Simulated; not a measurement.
# CdF2: converging an optical spectrum

Numerical settings are varied one series at a time, to find where the response of CdF2 stops changing and what that costs.

Program: an electronic-structure code. Level of theory: DFT, PBE, plane-wave PAW, default files, scalar-relativistic, independent-particle optical response without local fields. Results are calculated unless marked as measured.

### Step 1. Starting point

Symmetry: Fm-3m, No. 225, cubic system. The conventional cell has a = 5.388 Å, b = 5.388 Å, c = 5.388 Å, α = 90.00°, β = 90.00°, γ = 90.00°. Cd has 8 F at 2.33 Å nearest. Nearest to F lie 4 Cd at 2.33 Å. Farther neighbours and most contacts between anions are not listed.

### Step 2. Ground state and bands

The self-consistent density comes first; it also tells whether there is a gap, which decides the occupations and the need for a Drude term.

The input, input.yaml:

```yaml
crystal:
  lattice:
    - [0.0, 2.694, 2.694]
    - [2.694, 0.0, 2.694]
    - [2.694, 2.694, 0.0]
  atoms:
    - { symbol: Cd, position: [0.0, 0.0, 0.0] }
    - { symbol: F, position: [0.75, 0.75, 0.75] }
    - { symbol: F, position: [0.25, 0.25, 0.25] }
kpoints:
  mp_grid: { grid: [7, 7, 7] }
  band_path:
    path:
      - [[0.0, 0.0, 0.0], [0.5, 0.0, 0.5], [0.5, 0.25, 0.75], [0.375, 0.375, 0.75], [0.0, 0.0, 0.0], [0.5, 0.5, 0.5], [0.625, 0.25, 0.625], [0.5, 0.25, 0.75], [0.5, 0.5, 0.5], [0.375, 0.375, 0.75]]
      - [[0.625, 0.25, 0.625], [0.5, 0.0, 0.5]]
    npoints: 5
scf:
  occupations: { method: fermi_dirac, width: 0.05 }
  n_extra_bands: 7
hamiltonian:
  xc: pbe
  pseudopotentials: { kind: paw }
output:
  forces: true
  stress: true
  populations: true
  write_bands: true
```

Started as:

```bash
dft run input.yaml --threads 4 --pin off --max-ram 8192MiB --backend cpu --events-out ev --progress --plain --runs-dir out
```

What it wrote:

```text
[...]
Crystal: 3 atoms, lattice volume = 39.104 Å³
Basis set: ecut = 420 eV, 749 PW (Γ), exchange–correlation on 54×54×54 points (8 copies of the dense FFT grid, shifted against one another)
Bands: 24, of which v1, the nominal top of the filled ones, is band 17 counted from 1 (16 counted from 0)
[...]
Space group: Fm-3m (ITA 225), of the structure as read, at distance tolerance 3.4e-5 Å
k-points: 20 of 343
[...]
preconditioner: auto → none  [insulator: Δε(μ)=3.159 eV  Ē_g=19.931 eV  σ=0.050 eV  W_gap=1.00  n_scr=14 (ndim 8)  ℏωp=30.3 eV  f_vac=0.125  D(μ)=0.00/eV (n_scr^D=0)  ε∞_Penn≈3.3]
[...]
SCF 1 converged in 6 iterations: F = -9872.135682 eV  dr2 = 4.40e-9
[...]
SCF converged after 6 iterations
Free energy (F): -9872.135682 eV
[...]
Fermi energy:    8.066659 eV
[...]
```

Elapsed: 0.77 s, on 4 threads of Arm Neoverse V1, shared host; peak memory 0.3 GiB.

There is a gap, 3.10 eV on the path, so no carriers' term is needed. The cell is left with a pressure of 5.5 GPa, as it stands unrelaxed at this level.

### Step 3. Spectrum

With the density converged, the vertical transitions are summed over the zone.

input.yaml, the sections that differ from step 2:

```yaml
kpoints:
  mp_grid: { grid: [7, 7, 7] }
scf:
  occupations: { method: fixed }
output:
  optics:
    e_range: [0, 15]
    de: 0.05
    sigma: 0.15
    nscf_kmesh: { grid: [12, 12, 12] }
    bands: { spectra_wanted_up_to: 15 }
# crystal, hamiltonian: as in step 2
```

What it wrote:

```text
[...]
Crystal: 3 atoms, lattice volume = 39.104 Å³
Basis set: ecut = 420 eV, 749 PW (Γ)
Bands: 21, of which v1, the nominal top of the filled ones, is band 17 counted from 1 (16 counted from 0)
[...]
k-points: 20 of 343
[...]
SCF 1 converged in 8 iterations: F = -9872.135558 eV  dr2 = 1.68e-12
[...]
SCF converged after 8 iterations
Free energy (F): -9872.135558 eV
[...]
Fermi energy:    6.384815 eV
[...]
(head of the table of spectra)
# eps_inf(xx yy zz) = 2.944900 2.944900 2.944900
# eps_inf_bands = all
# eps_inf_summed_bands(xx yy zz) = 2.693606 2.693606 2.693606
# eps_inf_completed(xx yy zz) = 2.944900 2.944900 2.944900
# k_sum = mesh_cells
# eps2_relative_error = 0.0013
# eps_inf_relative_error = 0.0045
# f_sum_n_eff(xx yy zz) = 11.129279 11.129279 11.129279 of n_electrons = 34.000000
# f_sum_n_eff_momentum_only(xx yy zz) = 7.739447 7.739447 7.739447
# n_bands = 31
# n_bands_set_by = photon_energy
# valid_up_to_ev = 28.333368
# evaluated_top_ev = 131.900000
# all_electron_strengths = true
# band_completion = completed
# lanczos_steps = 7
# wanted_up_to_ev = 15.000000
# change_inside_cells = 0.0004 (estimated)
```

The job ended after 8.5 s (4 threads; peak memory 0.78 GiB; 30 s of CPU time).

The Im ε, any direction by photon energy; read off at these points:

```
photon energy (eV)  Im ε, any direction
             3.250               3.4e-6
             3.500              0.00295
             3.750               0.0571
             4.000                0.217
             4.250                0.622
             4.500                0.873
             4.750                 1.01
             5.000                 1.11
             5.250                 1.18
             5.500                 1.23
             5.750                 1.27
             6.000                 1.29
             6.250                 1.31
             6.500                 1.32
             6.750                 1.33
             7.000                 1.33
             7.250                 1.33
             7.500                 1.33
             7.650                 1.34
             7.750                 1.33
             8.000                 1.18
             8.250                0.995
             8.500                0.974
             8.750                 1.18
             8.950                 1.49
             9.000                 1.49
             9.250                 1.18
             9.500                 1.18
             9.750                 1.53
            10.000                 2.35
            10.250                 3.13
            10.300                 3.16
            10.500                 2.76
            10.750                 1.97
            11.000                 1.18
            11.250                0.914
            11.500                0.926
            11.750                 1.17
            12.000                 1.58
            12.250                 2.40
            12.400                 2.82
            12.500                 2.57
            12.750                 1.50
            13.000                 1.56
            13.250                 2.01
            13.500                 2.44
            13.750                 2.89
            14.000                 2.74
            14.250                 2.49
            14.500                 2.51
            14.750                 2.52
            15.000                 1.70
```

### Step 4. K-mesh of the sum at mesh points

A plain sum over mesh points converges slowly, because sharp features of the joint density of states are sampled at few places.

Edit input.yaml of step 3 so:

```diff
@@ -21,3 +21,4 @@
     sigma: 0.15
-    nscf_kmesh: { grid: [12, 12, 12] }
+    nscf_kmesh: { grid: [5, 5, 5] }
+    kdotp_interpolation: "off"
     bands: { spectra_wanted_up_to: 15 }
```

The other runs of the series differ from it in this setting alone.

```
k-mesh of the sum at mesh points  electronic dielectric constant ε∞, mean over x, y and z (by symmetry where fewer were run)  against the last (%)  curve against the last (%)   time  memory (GiB)
                           5×5×5                                                                                       2.951                 +0.22                        38.0    2 s           0.3
                           6×6×6                                                                                       2.946                 +0.06                        26.3  2.3 s          0.31
                           8×8×8                                                                                       2.945                 +0.00                        17.7  3.1 s          0.33
                        11×11×11                                                                                       2.945                 +0.00                         9.4  4.9 s          0.37
                        14×14×14                                                                                       2.945                 +0.00                         5.6  7.8 s          0.46
                        19×19×19                                                                                       2.945                 +0.00                         0.0   15 s          0.65
```

The curve's departure is the area between Im ε of a run and of the last, over the area under the last, as far as both reach. Times are for 4 threads of Arm Neoverse V1, shared host.

The Im ε has structure finer than the step of the table below, so its rows give means over 0.5 eV, whole bins alone (the curve runs from 0 to 15 eV). Peaks (eV: height): 5×5×5 7.30: 2.95, 10.10: 3.13, 10.55: 4.10, 12.25: 2.82, 13.20: 3.28, 13.80: 3.83, 14.70: 2.91; 11×11×11 5.40: 1.79, 6.00: 1.72, 6.85: 1.60, 10.40: 3.01, 12.35: 2.82, 13.95: 3.30, 14.40: 2.75; 19×19×19 6.05: 1.50, 6.55: 1.48, 8.95: 1.54, 10.30: 3.20, 12.40: 2.82, 13.70: 2.87.

The runs together. Table of Im ε by photon energy; means over each step:

```
photon energy (eV)   5×5×5  11×11×11  19×19×19
               3.0       0         0         0
               3.5  9.6e-4   0.00420    0.0113
               4.0   0.761     0.239     0.267
               4.5   0.108      1.00     0.849
               5.0    1.73     0.904      1.10
               5.5    1.17      1.29      1.24
               6.0   0.951      1.37      1.31
               6.5    1.28      1.26      1.31
               7.0    1.32      1.28      1.33
               7.5    1.72      1.41      1.32
               8.0   0.570      1.11      1.16
               8.5    1.62      1.09      1.01
               9.0   0.968      1.31      1.36
               9.5    1.42      1.26      1.23
              10.0    2.26      2.36      2.35
              10.5    2.93      2.71      2.71
              11.0    1.23      1.28      1.27
              11.5    1.10     0.939     0.971
              12.0    1.27      1.65      1.64
              12.5    2.10      2.26      2.31
              13.0    2.33      1.70      1.63
              13.5    2.16      2.37      2.46
              14.0    2.50      2.76      2.71
              14.5    2.54      2.52      2.51
```

Even the cheapest run, 5×5×5, lies within 1 % of the last. The curve still moves by 6 % between the last two runs.

### Step 5. K-mesh with k·p interpolation

Interpolation inside the mesh's cells should converge on much coarser meshes.

Edit input.yaml of step 4 so:

```diff
@@ -21,4 +21,3 @@
     sigma: 0.15
-    nscf_kmesh: { grid: [5, 5, 5] }
-    kdotp_interpolation: "off"
+    nscf_kmesh: { grid: [4, 4, 4] }
     bands: { spectra_wanted_up_to: 15 }
```

The other runs of the series differ from it in this setting alone.

```
k-mesh with k·p interpolation  electronic dielectric constant ε∞, mean over x, y and z (by symmetry where fewer were run)  against the last (%)  main peak (eV)  curve against the last (%)   time  memory (GiB)
                        4×4×4                                                                                       2.946                 +0.04           10.29                         0.2  2.4 s          0.54
                        6×6×6                                                                                       2.946                 +0.05           10.29                         0.1  3.5 s          0.57
                        8×8×8                                                                                       2.945                 +0.01           10.29                         0.0  5.5 s          0.61
                     12×12×12                                                                                       2.945                 -0.00           10.29                         0.0  8.5 s          0.78
                     16×16×16                                                                                       2.945                 +0.00           10.29                         0.0   15 s             1
```

Times are for 4 threads of Arm Neoverse V1, shared host.

The Im ε has structure finer than the step of the table below, so its rows give means over 0.5 eV, whole bins alone (the curve runs from 0 to 15 eV). Peaks (eV: height): 4×4×4 10.30: 3.16, 12.40: 2.82, 13.75: 2.90; 8×8×8 = 16×16×16 10.30: 3.16, 12.40: 2.82, 13.75: 2.89.

The runs together. Table of Im ε by photon energy; means over each step:

```
photon energy (eV)   4×4×4  8×8×8 = 16×16×16
               3.0       0                 0
               3.5  0.0122            0.0116
               4.0   0.270             0.268
               4.5   0.855             0.855
               5.0    1.10              1.11
               5.5    1.22              1.23
               6.0    1.29              1.29
               6.5    1.32              1.32
               7.0    1.33              1.33
               7.5    1.33              1.33
               8.0    1.18              1.17
               8.5    1.01              1.01
               9.0    1.36              1.36
               9.5    1.23              1.23
              10.0    2.35              2.35
              10.5    2.71              2.71
              11.0    1.27              1.27
              11.5   0.972             0.967
              12.0    1.65              1.65
              12.5    2.32              2.32
              13.0    1.63              1.63
              13.5    2.46              2.46
              14.0    2.72              2.71
              14.5    2.51              2.51
```

Even the cheapest run, 4×4×4, lies within 1 % of the last. The whole curve is within 5 % from 4×4×4 on.

### Step 6. Number of bands

Each empty band adds transitions at higher energy and a little to the static response.

Edit input.yaml of step 5 so:

```diff
@@ -21,3 +21,3 @@
     sigma: 0.15
-    nscf_kmesh: { grid: [4, 4, 4] }
-    bands: { spectra_wanted_up_to: 15 }
+    nscf_kmesh: { grid: [12, 12, 12] }
+    bands: { spectra_wanted_up_to: 6 }
```

The other runs of the series differ from it in this setting alone.

```
number of bands  ε∞ from the summed bands alone  against the last (%)   time  memory (GiB)
       23 bands                           2.452                -15.92  8.3 s          0.71
       26 bands                           2.587                -11.29  8.4 s          0.75
       31 bands                           2.694                 -7.65  8.5 s          0.78
       42 bands                           2.841                 -2.60  8.8 s          0.82
       63 bands                           2.917                 +0.00  9.7 s          0.82
```

Times are for 4 threads of Arm Neoverse V1, shared host.

The runs together. The Im ε by photon energy; read off at these points:

```
photon energy (eV)  23 bands = 31 bands  63 bands
             3.250               3.4e-6    3.3e-6
             3.500              0.00295   0.00292
             3.750               0.0572    0.0570
             4.000                0.218     0.217
             4.250                0.622     0.622
             4.500                0.874     0.873
             4.750                 1.02      1.01
             5.000                 1.11      1.11
             5.250                 1.18      1.18
             5.500                 1.23      1.23
             5.750                 1.27      1.27
             6.000                 1.29      1.29
             6.250                 1.31      1.31
             6.500                 1.32      1.32
             6.750                 1.33      1.33
             7.000                 1.33      1.33
             7.250                 1.33      1.33
             7.500                 1.33      1.33
             7.650                 1.34      1.34
             7.750                 1.33      1.33
             8.000                 1.18      1.18
             8.250                0.995     0.995
             8.500                0.974     0.974
             8.750                 1.18      1.18
             8.950                 1.49      1.49
             9.000                 1.49      1.49
```

The last two runs still differ by 2.6 %, so the number of bands isn't converged to 1 % within this series. With the program's estimate for the higher bands added, the runs give 2.945 to 2.946, so the estimate removes most of this error.

### Step 7. Basis size

The basis has to describe filled and empty states alike.

Edit input.yaml of step 6 so:

```diff
@@ -16,2 +16,4 @@
   pseudopotentials: { kind: paw }
+basis:
+  ecutwfc: 230.0
 output:
@@ -22,2 +24,2 @@
     nscf_kmesh: { grid: [12, 12, 12] }
-    bands: { spectra_wanted_up_to: 6 }
+    bands: { spectra_wanted_up_to: 15 }
```

The other runs of the series differ from it in this setting alone.

```
basis size  electronic dielectric constant ε∞, mean over x, y and z (by symmetry where fewer were run)  against the last (%)  main peak (eV)  curve against the last (%)   time  memory (GiB)
    230 eV                                                                                       2.789                 -5.28           12.56                        19.7    6 s          0.77
    290 eV                                                                                       2.912                 -1.12           10.33                         3.4  6.9 s          0.77
    360 eV                                                                                       2.943                 -0.04           10.30                         0.3  7.6 s          0.77
    420 eV                                                                                       2.945                 +0.01           10.29                         0.1  8.5 s          0.78
    520 eV                                                                                       2.945                 +0.00           10.29                         0.0  9.8 s           0.8
    670 eV                                                                                       2.945                 +0.00           10.29                         0.0   14 s          0.82
```

Times are for 4 threads of Arm Neoverse V1, shared host.

From 360 eV on, the result stays within 1 % of the last run, at 56 % of its time. The whole curve is within 5 % from 290 eV on.

### Step 8. K-mesh of the static perturbation run

This series holds local fields and the functional's kernel, unlike the sums above. Perturbation theory needs no empty bands, but the field response converges with the mesh more slowly than the energy.

input.yaml, the sections that differ from step 7:

```yaml
kpoints:
  mp_grid: { grid: [4, 4, 4] }
dielectric:
  field_mesh: kpoints
# crystal, scf, hamiltonian: as in step 7
# basis: removed
# output: removed
```

The other runs of the series differ from it in this setting alone.

```
k-mesh of the static perturbation run  electronic dielectric constant ε∞, mean over x, y and z (by symmetry where fewer were run)  against the last (%)   time  memory (GiB)
                                4×4×4                                                                                        2.83                 -0.60  1.4 s          0.33
                                5×5×5                                                                                       2.842                 -0.20  1.9 s          0.34
                                7×7×7                                                                                       2.847                 -0.02  3.2 s          0.38
                             10×10×10                                                                                       2.848                 +0.00  7.6 s          0.53
```

Times are for 4 threads of Arm Neoverse V1, shared host.

Even the cheapest run, 4×4×4, lies within 1 % of the last.

### Step 9. Summary of results

```yaml
k_mesh_of_the_sum_at_mesh_points: 5×5×5 (2.951, 2 s)
k_mesh_with_k_p_interpolation: 4×4×4 (2.946, 2.4 s)
number_of_bands: not converged (2.917, 9.7 s)
basis_size: 360 eV (2.943, 7.6 s)
k_mesh_of_the_static_perturbation_run: 4×4×4 (2.830, 1.4 s)
```

**Reading.** Settings that hold the static response within 1 %: basis size: 360 eV; k-mesh of the static perturbation run: 4×4×4; k-mesh of the sum at mesh points: 5×5×5; k-mesh with k·p interpolation: 4×4×4. Not converged here: number of bands (summed bands alone). The static response is most sensitive to the number of bands (summed bands alone), where the cheapest run is off by 15.9 %. For the whole curve within 5 %: k-mesh with k·p interpolation: 4×4×4; basis size: 290 eV. Converging each setting alone doesn't prove that they hold together. Convergence concerns the numerics only. In the base spectrum excitons and phonon-assisted transitions are missing, and so are local fields; PBE gaps are as a rule too small, which pulls the onset down and ε∞ up. In the base run ε includes the program's bounded estimate of what the bands above those summed add.

[Logs are printed without paths, hosts, clocks, repeated set-up lines and the standing remarks that a program may print on its own settings, such as how far it seeks lower states.]

[Hosts, paths, dates, database ids (printed as entryN), source tags and the programs' standing remarks are cut or masked in the printed files.]
